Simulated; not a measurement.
# La_Zr (+1) in a 96-atom cell of ZrO2 (P2_1/c), part 2 of 2

Wanted: the geometry of La_Zr at charge +1 in ZrO2 (P2_1/c), and the states that it brings. We take a cell of 96 host atoms with 1 Zr taken out and 1 La put in.

Plane-wave PAW DFT, r2SCAN; relaxation and single points of a defect supercell at fixed charge in a uniform background.

So far: The starting structure; Geometry, r2SCAN.

## (3) Single point on the relaxed structure

Level of this step: plane-wave PAW DFT, r2SCAN; single point of a charged defect supercell on the structure relaxed with r2SCAN; PAW set soft_1.

The relaxed structure is kept and the sampling changed to a 2×2×2 shifted mesh. This run also reports how far each state near the gap is spread, and the spin density at the nuclei.

The sampling is now a 2×2×2 shifted mesh.

Input file qp1_M2.point/input.yaml:

```yaml
crystal:
  checkpoint: "../qp1_M2.relax.run"
  host: checkpoint
total_charge: 1
basis:
  ecutwfc: 500
  xc_grid: 2
hamiltonian:
  xc: r2scan
  pseudopotentials: { kind: paw, paw: { folder: soft_1 } }
kpoints:
  mp_grid: { grid: [2, 2, 2], shift: [0.5, 0.5, 0.5] }
magnetization:
  spin_polarized: true
  initial_magnetization: 2
  spin_locking: { lock_magnetization: hard }
scf:
  occupations: { method: fermi_dirac, width: 0.01 }
  max_iter: 80
output:
  forces: true
  eigenvalues: true
  charged_corrections:
    epsilon: [[5.41, 0.0, 0.17], [0.0, 5.46, 0.0], [0.17, 0.0, 5.06]]
    static_epsilon: [[24.57, 0.0, 1.56], [0.0, 22.75, 0.0], [1.56, 0.0, 17.9]]
    defect_position: [0.638072, 0.521056, 0.60488]
  eigenstates: { localisation: true }
  populations: true
  efg: {}
checkpoint:
  read: "../qp1_M2.relax.run"
  write: "../qp1_M2.point.run"
  compress: false
  write_wavefunctions: false
  write_every: 100000
```

On the command line:

```
dft run input.yaml --threads 8 --pin off --max-ram 15073MiB --backend cpu --events-out ev --progress --plain --runs-dir out
```

Numbers of over 12 decimals in the logs are rounded to 6 here.

What it wrote:

```text
[...]
crystal.checkpoint: the structure is that of <dir>, a `relax` run, at its step 12: its result, under r2scan at a charge of 1 e; 96 atoms read, 0 with a starting moment; crystal.structure_sha256 for this input is
La: projections on atomic orbitals take those of the free atom [Kr 4d10] 4f0 5s2 5p6 5d1 6s2, of charge +0.00 (hamiltonian.pseudopotentials.projection_atoms); the dataset's partial waves leave at most 1.9e-5 of an orbital's norm unspanned inside its sphere
Zr, La: output.efg is read without spin–orbit coupling, which moves field gradients at and beside such atoms by some per cent and up to a factor of two; PAW files take it under magnetization.noncollinear and magnetization.spin_orbit
[...]
Crystal: 96 atoms, lattice volume = 1132.759 Å³
Basis set: ecut = 500 eV, 28759 PW (Γ), exchange–correlation on 160×160×160 points (8 copies of the dense FFT grid, shifted against one another)
Bands: 480, of which v1, the nominal top of the filled ones, is band 383 counted from 1 (382 counted from 0)
Symmetry: 1 space group operations
[...]
k-points: 4 of 8 (time reversal used)
[...]
Stability of the state it starts from, as read at its close in the collinear treatment: not read, because the mixer in use, unlike msr1, does not test its closes by its own steps (another_mixer); its run was given moments
Starting moments: Σ|m| = 2 μB on 96 of 96 sites; this step starts from the density that it was given
[...]
SCF iter   8: F=-172900.211642 eV  HF=-172900.211642 eV  |F-HF|=3.06e-8  |Δ(HF+E_count)|=   9.27e-8  Δρ=2.27e-6 (↑2.00e-6 ↓2.27e-6)  dr2=9.56e-8  dr2_τ=2.36e-9  dr2_m=1.58e-9  M=2.000 μB ∫|m|=2.487 μB  ethr=1.31e-11  ⟨swp⟩=2.2  Hψ=12175  notcnv=0
SCF 1 converged in 8 iterations: F = -172900.211642 eV  dr2 = 9.56e-8
[...]
this state was not tested for a lower state beside it, because the mixer in use, unlike msr1, does not test its closes by its own steps (another_mixer; see scf.mixing.algorithm and scf.lower_state_search)
SCF converged after 8 iterations
Magnetization: 2.0000 μB (384.0000 up, 382.0000 down)
Absolute magnetization: 2.4881 μB (∫|ρ↑−ρ↓|, with the PAW one-centre terms)
[...]
Per-site moments (μB) at R_I (Å): [(-0.00660078, 0.831851), (-0.00015151, 0.845438), (-0.000722665, 0.844449), [... 93 left out ...]
Free energy (F): -172900.211642 eV
[...]
Internal energy: -172900.211411 eV  (E = F + TS)
E sigma→0 (E₀):  -172900.211526 eV
Entropy (-TS):   -0.000231 eV (-0.002 meV/atom)
Fermi energy:    10.045488 (↑ 12.188787, ↓ 10.044045) eV
[...]
--- Forces (eV/Å), atoms counted from 1 ---
  atom   1  Zr    -0.00785638    -0.00917991     0.00692402
  atom   2  Zr    -0.00822408     0.00373484     0.00641827
  [... 21 atoms left out ...]
  atom  24  O      0.01338285     0.00568023     0.00984455
  [... 33 atoms left out ...]
  atom  58  O     -0.00411063    -0.00346061    -0.00661254
  [... 9 atoms left out ...]
  atom  68  O      0.00113379     0.00386018     0.01191272
  [... 6 atoms left out ...]
  atom  75  Zr     0.00531839     0.00052379    -0.00846041
  [... 1 atom left out ...]
  atom  77  O      0.00583951     0.00702127     0.00115409
  [... 8 atoms left out ...]
  atom  86  Zr    -0.00840742    -0.00527982     0.01732857
  [... 1 atom left out ...]
  atom  88  La     0.00170312    -0.00622090     0.00729731
  [... 1 atom left out ...]
  atom  90  O     -0.00235626     0.00220673    -0.00207387
  atom  91  O      0.00246338    -0.00223387    -0.00206746
  [... 1 atom left out ...]
  atom  93  O     -0.00558607     0.00854675    -0.01165955
  [... 3 atoms left out ...]
  max |Σ_I F_I| component: 1.92e-3 eV/Å
--- PAW observables at the nuclei: V_zz in 10²¹ V/m², potentials from the cell's mean, atoms counted from 1 ---
  [... 46 lines on atoms farther from the defect left out ...]
  atom  24  O  V_zz =   +11.672686   η = 0.3387   by run symmetry: allowed
            electrostatic potential = -626.872327 V   contact ρ = 2158.090617 e/Å³   contact ρ_s (e/Å³): all electrons +0.659397, valence +1.470120
  [... 66 lines on atoms farther from the defect left out ...]
  atom  58  O  V_zz =    +1.006692   η = 0.9706   by run symmetry: allowed
[...]
atom  68  O  V_zz =    -2.333253   η = 0.2511   by run symmetry: allowed
[...]
atom  75  Zr V_zz =    +6.815383   η = 0.1280   by run symmetry: allowed
[...]
atom  77  O  V_zz =    +1.684251   η = 0.6426   by run symmetry: allowed
[...]
atom  86  Zr V_zz =    +3.662903   η = 0.6258   by run symmetry: allowed
[...]
atom  88  La V_zz =   -18.602858   η = 0.9120   by run symmetry: allowed
[...]
atom  90  O  V_zz =    +1.123310   η = 0.7974   by run symmetry: allowed
[...]
atom  91  O  V_zz =    -1.160104   η = 0.3126   by run symmetry: allowed
[...]
atom  93  O  V_zz =    -2.215835   η = 0.5610   by run symmetry: allowed
[...]
F Makov-Payne    = n/a  (the rows are of the electrons' constant alone; dft place-levels tells what screens the charge)
[...]
--- Band table (eV; the first three rows and the last of 8) ---
[...]
[... further k-points left out ...]
--- Löwdin populations: 96 sites ---
  site symbol       q [e]    m [muB]
     0     Zr     10.4654    -0.0265
     1     Zr     10.4405    -0.0008
  [... 21 atoms left out ...]
    23      O      6.5074     0.4690
  [... 33 atoms left out ...]
    57      O      6.6812     0.0036
  [... 9 atoms left out ...]
    67      O      6.6541     0.0123
  [... 6 atoms left out ...]
    74     Zr     10.4387    -0.0025
  [... 1 atom left out ...]
    76      O      6.6324     0.0249
  [... 8 atoms left out ...]
    85     Zr     10.4195    -0.0102
  [... 1 atom left out ...]
    87     La     10.2066     0.0270
  [... 1 atom left out ...]
    89      O      6.6054     0.0059
    90      O      6.6891     0.0277
  [... 1 atom left out ...]
    92      O      6.6899     0.0204
  [... 3 atoms left out ...]
  spilling = 0.004029 (of n_electrons = 766.000000)
```

Wall time 7.3 min (8 threads of Arm Neoverse V1, shared host); peak memory 11 GiB.

Reading the cycles: dr2 is the Hartree energy of the density residual (eV), the measure of convergence; HF is the Harris–Foulkes estimate of the energy, which meets the free energy F at convergence.

Under r2SCAN at a 2×2×2 shifted mesh the largest force component on this structure is 0.02 eV/Å.

From eigenstates.tsv, first k-point; energies on the run's zero. The participation number counts the atoms that a state is spread over, of 96; bands count from 0.

```tsv
spin	band	energy (eV)	occupation	participation	largest share on	share
down	376	9.718	1.00	39.7	O30	0.06
down	377	9.725	1.00	41.5	O95	0.05
down	378	9.769	1.00	47.4	O90	0.06
down	379	9.828	1.00	28.5	O90	0.10
down	380	9.889	1.00	26.3	O71	0.12
down	381	9.964	1.00	18.5	O77	0.08
down	382	10.107	0.00	19.4	O71	0.10
down	383	10.829	0.00	3.5	O24	0.40
down	384	14.422	0.00	60.6	Zr28	0.03
down	385	14.530	0.00	55.6	Zr16	0.04
down	386	14.653	0.00	51.2	Zr4	0.05
up	378	9.651	1.00	45.2	O65	0.05
up	379	9.735	1.00	49.5	O90	0.06
up	380	9.773	1.00	32.0	O90	0.09
up	381	9.796	1.00	24.9	O77	0.09
up	382	9.857	1.00	30.9	O29	0.06
up	383	9.958	1.00	18.8	O77	0.08
up	384	14.422	0.00	60.6	Zr28	0.03
up	385	14.528	0.00	55.5	Zr3	0.04
up	386	14.650	0.00	51.1	Zr4	0.05
up	387	14.724	0.00	48.5	Zr2	0.05
up	388	14.761	0.00	50.1	Zr39	0.05
```

Under r2SCAN at the first k-point of a 2×2×2 shifted mesh, the highest filled state is spin down, spread over 18 of 96 atoms, and the lowest empty one, 0.14 eV above it, is spin down, spread over 19 of 96 atoms.

Valence electrons by atom (Löwdin), nearest atoms first, with the excess over far atoms of the same element, which can also hold differences between inequivalent host sites (the log counts sites from 0):

```tsv
atom	distance from the centre (Å)	electrons	excess
La88	0.20	10.207	-
O90	2.24	6.605	-0.111
O91	2.25	6.689	-0.027
O77	2.34	6.632	-0.084
O93	2.37	6.690	-0.026
O68	2.40	6.654	-0.062
O58	2.42	6.681	-0.035
O24	2.49	6.507	-0.209
```

The largest moments in the atoms' spheres: O24 0.44, O10 0.39, O71 0.12, O72 0.08, O59 0.07, O29 0.07 μB.

Contact couplings A = (2/3) μ0 ge μB gN μN ρs / (2S h), for each element's most abundant magnetic isotope:

```tsv
atom	isotope	distance from the centre (Å)	contact spin density (e/Å³)	A (MHz)
La88	139La	0.20	1.69	79.7
O10	17O	4.56	0.771	-34.6
O24	17O	2.49	0.659	-29.6
Zr14	91Zr	4.07	-0.214	6.6
Zr1	91Zr	3.48	-0.204	6.3
O71	17O	4.33	0.130	-5.8
O72	17O	3.66	0.0979	-4.4
Zr40	91Zr	5.10	-0.127	3.9
O59	17O	5.24	0.0869	-3.9
O29	17O	4.86	0.0780	-3.5
```

From the caveats of place-levels on the r2SCAN run of this state at a 2×2×2 shifted mesh, each cut to its opening words:

- charge +1 (2 μB): it parts from the run at its places by a charge that spreads by about 3.5 Å along one vector (1.8 Å or more is wide), by its potential at epsilon [[5.41, 0, [...]
- charge +1 (2 μB): a band-filling correction moves a carrier to the host's band edge, which changes its energy by -0.019 eV
- charge +1 (2 μB): the far atoms show a dipole or second moment of the defect's charge, for which the correction takes or leaves out 0.103 eV: further moments aren't read, and [...]
- charge +1 (2 μB): its displacements don't fall off away from the defect: farther atoms stand 0.032 Å off the host's places
- charge +1 (2 μB): flagged: stability check not made

## (4) Outcome

| Quantity | Value |
| --- | --- |
| charge | +1 |
| total moment | 2.00 μB, locked in the input |
| energy gained in the first finished relaxation of this state as set up | 4.04 eV, from the randomly displaced start |
| largest displacement from the ideal sites | 0.51 Å |
| neighbours of La88 | O 2.26, O 2.32, O 2.32, O 2.40, O 2.43, O 2.44, O 2.46 Å |
| move of La88 off its site | 0.20 Å |
| highest filled state at the first k-point | spin down, spread over 18 of 96 atoms |
| lowest empty state at the first k-point | 0.14 eV above it, spin down, spread over 19 of 96 atoms |
| largest moment in an atom's sphere | 0.44 μB on O24 |

In words: At charge +1 the cell relaxes by 4.04 eV from its start (a figure that depends in part on that start) in its first finished relaxation; after the last one (r2SCAN) atoms stand up to 0.51 Å from the ideal sites; at the first k-point the highest filled state is spread over 18 of 96 atoms and the lowest empty one lies 0.14 eV above it. place-levels (r2SCAN) holds charge +1 at 2 μB (lowest) and 0 μB (0.25 eV over the lowest), and puts (+1/0) at -0.04 eV (with band filling) above the valence top, with a gap of 4.16 eV. The energy fell by 4.038 eV from the randomly displaced start; against the sites as typed, O24 ends farthest off, by 0.51 Å, once the mean shift is taken out. Against a neutral run at the same places, place-levels reads the difference in charge as wide (3.47 Å where it is widest against the cell, wide from 1.81 Å); the carrier so read can be that of either run. Under r2SCAN at a 2×2×2 shifted mesh, the place-levels run that reads this state adds a band-filling term of -0.02 eV, which it does where it finds carriers beyond a band edge of the host. Limits: r2SCAN makes the gap too small and tends to spread out bound carriers; spin–orbit coupling, which can matter with heavy atoms, is left out.

[Logs are printed without paths, hosts, clocks, repeated set-up lines and the standing remarks that a program may print on its own settings, such as how far it seeks lower states.]

[Hosts, paths, dates, database ids (printed as entryN), source tags and the programs' standing remarks are cut or masked in the printed files.]

[A defect's name tells the site on which it was built; relaxed atoms can leave that site.]

[For some hosts the program warned that the k-mesh of the response run may be too coarse for force constants and the static dielectric constant; such warnings are not shown here.]
